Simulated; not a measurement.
# As_Cs in CsLuS2 (R-3m), charge +2, part 2 of 2

Wanted: the geometry of As_Cs at charge +2 in CsLuS2 (R-3m), and the states that it brings. We take a cell of 24 host atoms with 1 Cs taken out and 1 As put in.

Plane-wave PAW DFT, PBEsol; relaxation and single points of a defect supercell at fixed charge in a uniform background.

So far. Step 2 (Relaxing the atoms, PBEsol): Among the atoms that came to bonding distance: S8–As21 2.28 Å (from 3.40); S12–As21 2.26 Å (from 3.40); S20–As21 2.27 Å (from 3.40).

### 3. Single point

Level of this step: plane-wave PAW DFT, PBEsol; single point of a charged defect supercell on the structure relaxed with PBEsol.

Defect states can disperse in a cell of this size, so the energy is taken again at a 2×2×2 shifted mesh, on the relaxed structure. This run also reports how far each state near the gap is spread.

The sampling is now a 2×2×2 shifted mesh.

The input, qp2.point/input.yaml:

```yaml
crystal:
  checkpoint: "../qp2.relax.run"
  host: checkpoint
total_charge: 2
basis:
  ecutwfc: 420
  xc_grid: 2
hamiltonian:
  xc: pbesol
kpoints:
  mp_grid: { grid: [2, 2, 2], shift: [0.5, 0.5, 0.5] }
scf:
  occupations: { method: fermi_dirac, width: 0.01 }
  max_iter: 100
output:
  forces: true
  eigenvalues: true
  charged_corrections:
    epsilon: [5.65, 5.65, 4.94]
    static_epsilon: [14.45, 14.45, 10.27]
    defect_position: [0.5, 0.666667, 0.0]
  eigenstates: { localisation: true }
  populations: true
  band_densities: [{ bands: [v1, v1] }, { bands: [c1, c1] }]
  write_density: true
  write_potential: true
  volumetric_format: npy
  elf: true
checkpoint:
  read: "../qp2.relax.run"
  write: "../qp2.point.run"
  compress: false
  write_wavefunctions: false
  write_every: 100000
```

Run with:

```
$ dft run input.yaml --threads 2 --pin off --max-ram 3768MiB --backend cpu --events-out ev --progress --plain --runs-dir out
```

Numbers of over 12 decimals in the logs are rounded to 6 here.

What it wrote:

```text
[...]
crystal.checkpoint: the structure is that of <dir>, a `relax` run, at its step 15: its result, under pbesol at a charge of 2 e; 24 atoms read, 0 with a starting moment; crystal.structure_sha256 for this input is
Lu: projections on atomic orbitals take those of the free atom [Kr 4d10] 4f14 5s2 5p6 5d1 6s2, of charge +0.00 (hamiltonian.pseudopotentials.projection_atoms); the dataset's partial waves leave at most 5.1e-5 of an orbital's norm unspanned inside its sphere
[...]
Crystal: 24 atoms, lattice volume = 641.465 Å³
Basis set: ecut = 420 eV, 12569 PW (Γ), exchange–correlation on 108×160×120 points (8 copies of the dense FFT grid, shifted against one another)
Bands: 168, of which v1, the nominal top of the filled ones, is band 140 counted from 1 (139 counted from 0)
Symmetry: 1 space group operations
[...]
k-points: 4 of 8 (time reversal used)
[...]
Stability of the state it starts from, as read at its close in the unpolarized treatment: not read negative (Ritz values of 1 − χ₀K, real part plus size of imaginary part, from 0.98 to 1.2, by its mixing steps under no symmetry)
[...]
iter 1 solved again at ethr=2.45e-5 eV; its pass at ethr=3.10e-3 eV (dr2=6.85e-2 eV) is discarded
[...]
SCF iter  10: F=-131087.680318 eV  HF=-131087.680318 eV  |F-HF|=9.90e-9  |Δ(HF+E_count)|=   9.12e-8  Δρ=1.57e-6  dr2=3.63e-8  ethr=3.57e-11  ⟨swp⟩=12.8  Hψ=7092  notcnv=0
SCF 1 converged in 10 iterations: F = -131087.680318 eV  dr2 = 3.63e-8
[...]
SCF converged after 10 iterations
Free energy (F): -131087.680318 eV
[...]
Internal energy: -131087.680318 eV  (E = F + TS)
E sigma→0 (E₀):  -131087.680318 eV
Fermi energy:    8.359521 eV
[...]
--- Forces (eV/Å), atoms counted from 1 ---
  atom   1  Cs     0.05406944     0.01838884     0.04458263
  atom   2  Lu     0.05471232     0.11605944    -0.01172304
  [... 5 atoms left out ...]
  atom   8  S      0.17669333    -0.15620341    -0.15817865
  atom   9  Cs    -0.08336369     0.05100390     0.09676156
  [... 1 atom left out ...]
  atom  11  S     -0.11266458    -0.09217312    -0.15261180
  atom  12  S     -0.23041802    -0.22258897    -0.05816221
  atom  13  Cs    -0.06187493    -0.00499319     0.00263393
  [... 5 atoms left out ...]
  atom  19  S      0.10907733     0.16603413    -0.16448403
  atom  20  S      0.15726823     0.23077887     0.01456704
  atom  21  As    -0.05523424     0.06417058     0.05260149
  [... 1 atom left out ...]
  atom  23  S      0.17472840     0.04814846    -0.07073288
  [... 1 atom left out ...]
  max |Σ_I F_I| component: 3.66e-5 eV/Å
[...]
F Makov-Payne    = n/a  (the rows are of the electrons' constant alone; dft place-levels tells what screens the charge)
[...]
--- Band table (eV) ---
[...]
[... further k-points left out ...]
--- Löwdin populations: 24 sites ---
  site symbol       q [e]
     0     Cs      8.1805
     1     Lu     24.3867
  [... 5 atoms left out ...]
     7      S      6.3211
     8     Cs      8.1869
  [... 1 atom left out ...]
    10      S      6.4289
    11      S      6.3250
    12     Cs      8.1847
  [... 5 atoms left out ...]
    18      S      6.4057
    19      S      6.3199
    20     As     14.4508
  [... 1 atom left out ...]
    22      S      6.4893
  [... 1 atom left out ...]
  spilling = 0.003433 (of n_electrons = 280.000000)
--- Band densities, each state counted as filled ---
  window                                       electrons  max residual (eV)  cut levels
  bands: [v1, v1]                               2.000000             2.6e-9           0
  bands: [c1, c1]                               2.000000             2.9e-4           0
```

Run time: 79 s. Hardware: 2 threads of Arm Neoverse V2, shared host; peak memory 1.5 GiB; 2.6 min of CPU time.

In the SCF lines HF is the Harris–Foulkes energy and dr2 the Hartree energy of the density residual, in eV; the loop may stop once dr2 is under the threshold and the program's other checks hold. Hψ counts applications of the Hamiltonian.

Under PBEsol at a 2×2×2 shifted mesh the largest force component on this structure is 0.23 eV/Å, so it isn't at rest in these settings.

States next to the filling edge at the first k-point, on the run's own zero (eigenstates.tsv). The participation number counts the atoms that a state is spread over, of 24; bands count from 0.

| spin | band | energy (eV) | occupation | participation | largest share on | share |
| --- | --- | --- | --- | --- | --- | --- |
| both | 134 | 6.718 | 2.00 | 11.2 | S4 | 0.19 |
| both | 135 | 6.853 | 2.00 | 11.1 | S24 | 0.18 |
| both | 136 | 7.001 | 2.00 | 9.2 | S15 | 0.20 |
| both | 137 | 7.132 | 2.00 | 13.0 | S23 | 0.15 |
| both | 138 | 7.274 | 2.00 | 12.3 | S23 | 0.13 |
| both | 139 | 7.370 | 2.00 | 12.6 | S23 | 0.14 |
| both | 140 | 9.391 | 0.00 | 6.6 | As21 | 0.31 |
| both | 141 | 9.922 | 0.00 | 6.1 | As21 | 0.34 |
| both | 142 | 9.944 | 0.00 | 5.7 | As21 | 0.36 |
| both | 143 | 10.268 | 0.00 | 19.9 | Lu6 | 0.09 |
| both | 144 | 10.471 | 0.00 | 15.8 | Lu6 | 0.13 |

Under PBEsol at the first k-point of a 2×2×2 shifted mesh, the highest filled state is spread over 13 of 24 atoms, and the lowest empty one, 2.02 eV above it, is spread over 7 of 24 atoms.

Löwdin populations of the atoms near the centre, and their excess over far atoms of the same element, which can also hold differences between inequivalent host sites (the log counts sites from 0):

| atom | distance from the centre (Å) | electrons | excess |
| --- | --- | --- | --- |
| As21 | 1.31 | 14.451 | - |
| S12 | 3.05 | 6.325 | -0.173 |
| S20 | 3.11 | 6.320 | -0.178 |
| S8 | 3.14 | 6.321 | -0.177 |
| S19 | 3.45 | 6.406 | -0.092 |
| S11 | 3.48 | 6.429 | -0.069 |
| S23 | 3.49 | 6.489 | -0.009 |
| Cs13 | 3.89 | 8.185 | - |

Smooth density of the highest filled band in the bc plane at fractional x = 0.500, through the centre, with atoms of Cs and As within 0.45 Å of it.

Ten even steps from '0' (-0.20 × 1e-2 Å⁻³) to '9' (3.47 × 1e-2 Å⁻³), each cell a mean:
```
110000000000000000012442100000011
210000000001100000013554200000011
110000000000000000002301100111000
000000000000000011100100101221100
000000011000000012210000001232100
000001111100000011221000000121100
000012332100000001111000001122100
000012565210000011221000001366310
000001355310000011221000001256410
000000123210000001111000000012210
011110011100000000000001121000000
013331000000011100000012455210000
013553100000111110000012599621000
012442100000111211000012589631000
123431100000112321000012465321000
124652100000012332100012454210000
013553100000012221100001233210000
011232100000001111000001122110000
101111100000000110000000111100011
110011000010000000000000000000012
110000000000000000000100000000011
000000000000000000011211000000000
```
Columns run along b (11.9 Å), rows up along c (8.2 Å). Atoms in or near the plane, at fractional coordinates: Cs at (0.99, 0.01), Cs at (0.33, 0.01), As at (0.68, 0.83).

Smooth density of the lowest empty band in the bc plane at fractional x = 0.500, through the centre, with atoms of Cs and As within 0.45 Å of it.

Ten even steps from '0' (-0.03 Å⁻³) to '9' (0.29 Å⁻³), each cell a mean:
```
000000000000000001111222111110000
000000000000000001111122111110000
000000000000000001000111111110000
000000000000000001101200210110000
000000000000000001111465520111000
000000000000000001111389731111000
000000000000000001221134420111000
100000000000000000121111110121001
000000000000000100111100000111000
000000000000000000011100000111000
000000000000000000000000000000000
000000000000000000000000000000000
000000000000000000000000000000000
000000000000000000000000000000000
000000000000000000000000000000000
000000000000000000000000000000000
000000000000000000000000000000000
000000000000000000000000000000000
000000000000000000000000000000000
000000000000000000011111100000000
000000000000000000111111111000000
000000000000000001111121111100000
```
Columns run along b (11.9 Å), rows up along c (8.2 Å). Atoms in or near the plane, at fractional coordinates: Cs at (0.99, 0.01), Cs at (0.33, 0.01), As at (0.68, 0.83).

ELF in the bc plane at fractional x = 0.500, through the centre, with atoms of Cs and As within 0.45 Å of it. It is the smooth field of the valence electrons, not physical close to the nuclei.

Ten even steps from '0' (0.01) to '9' (0.90), each cell a mean:
```
279840059952599500279999840016984
999720015999998300268888862002699
997300101479984112247645663221158
442013542124431146556522465565212
000037886310000378876643567888730
000268999741001699988654568889972
000368999873001699988743357889984
100258999974101489998741136899985
000136899873100158998731014799973
111112577742111114676421011367641
245421234321123211222112332122211
578764211112456652100135776421001
689998520014788875200157899852002
689999741015899997410268999974102
589999851015899998510158999985101
268999851002689998510037899984100
026898620000268987410014789862000
211466211342114675300002467521134
852111025898621132100000122102689
997200159999973000000000000016999
489610179843797200013553000038972
059830179810399500159999510038960
```
Columns run along b (11.9 Å), rows up along c (8.2 Å). Atoms in or near the plane, at fractional coordinates: Cs at (0.99, 0.01), Cs at (0.33, 0.01), As at (0.68, 0.83).

### 4. Summary of results

* charge: +2
* total moment: none, the run has no spin polarisation
* energy gained in the first finished relaxation of this state as set up: 3.79 eV, from the randomly displaced start
* largest displacement from the ideal sites: 1.31 Å
* neighbours of As21: S 2.26, S 2.27, S 2.28, Lu 3.52, Lu 3.61, Lu 3.62 Å
* move of As21 off its site: 1.31 Å
* highest filled state at the first k-point: spread over 13 of 24 atoms
* lowest empty state at the first k-point: 2.02 eV above it, spread over 7 of 24 atoms

What this shows: At charge +2 the cell relaxes by 3.79 eV from its start (a figure that depends in part on that start) in its first finished relaxation; after the last one (PBEsol) atoms stand up to 1.31 Å from the ideal sites; at the first k-point the highest filled state is spread over 13 of 24 atoms and the lowest empty one lies 2.02 eV above it. The energy fell by 3.787 eV from the randomly displaced start; against the sites as typed, As21 ends farthest off, by 1.31 Å, once the mean shift is taken out. As21 ends 1.31 Å from where it was put, so the defect's name tells the start alone. Limits: the images are only 7.9 Å apart; PBEsol makes the gap too small and tends to spread out bound carriers; spin–orbit coupling, which can matter with heavy atoms, is left out; force components of up to 0.23 eV/Å remain in a run at the final settings.

[Logs are printed without paths, hosts, clocks, repeated set-up lines and the standing remarks that a program may print on its own settings, such as how far it seeks lower states.]

[Hosts, paths, dates, database ids (printed as entryN), source tags and the programs' standing remarks are cut or masked in the printed files.]

[A defect's name tells the site on which it was built; relaxed atoms can leave that site.]

[For some hosts the program warned that the k-mesh of the response run may be too coarse for force constants and the static dielectric constant; such warnings are not shown here.]
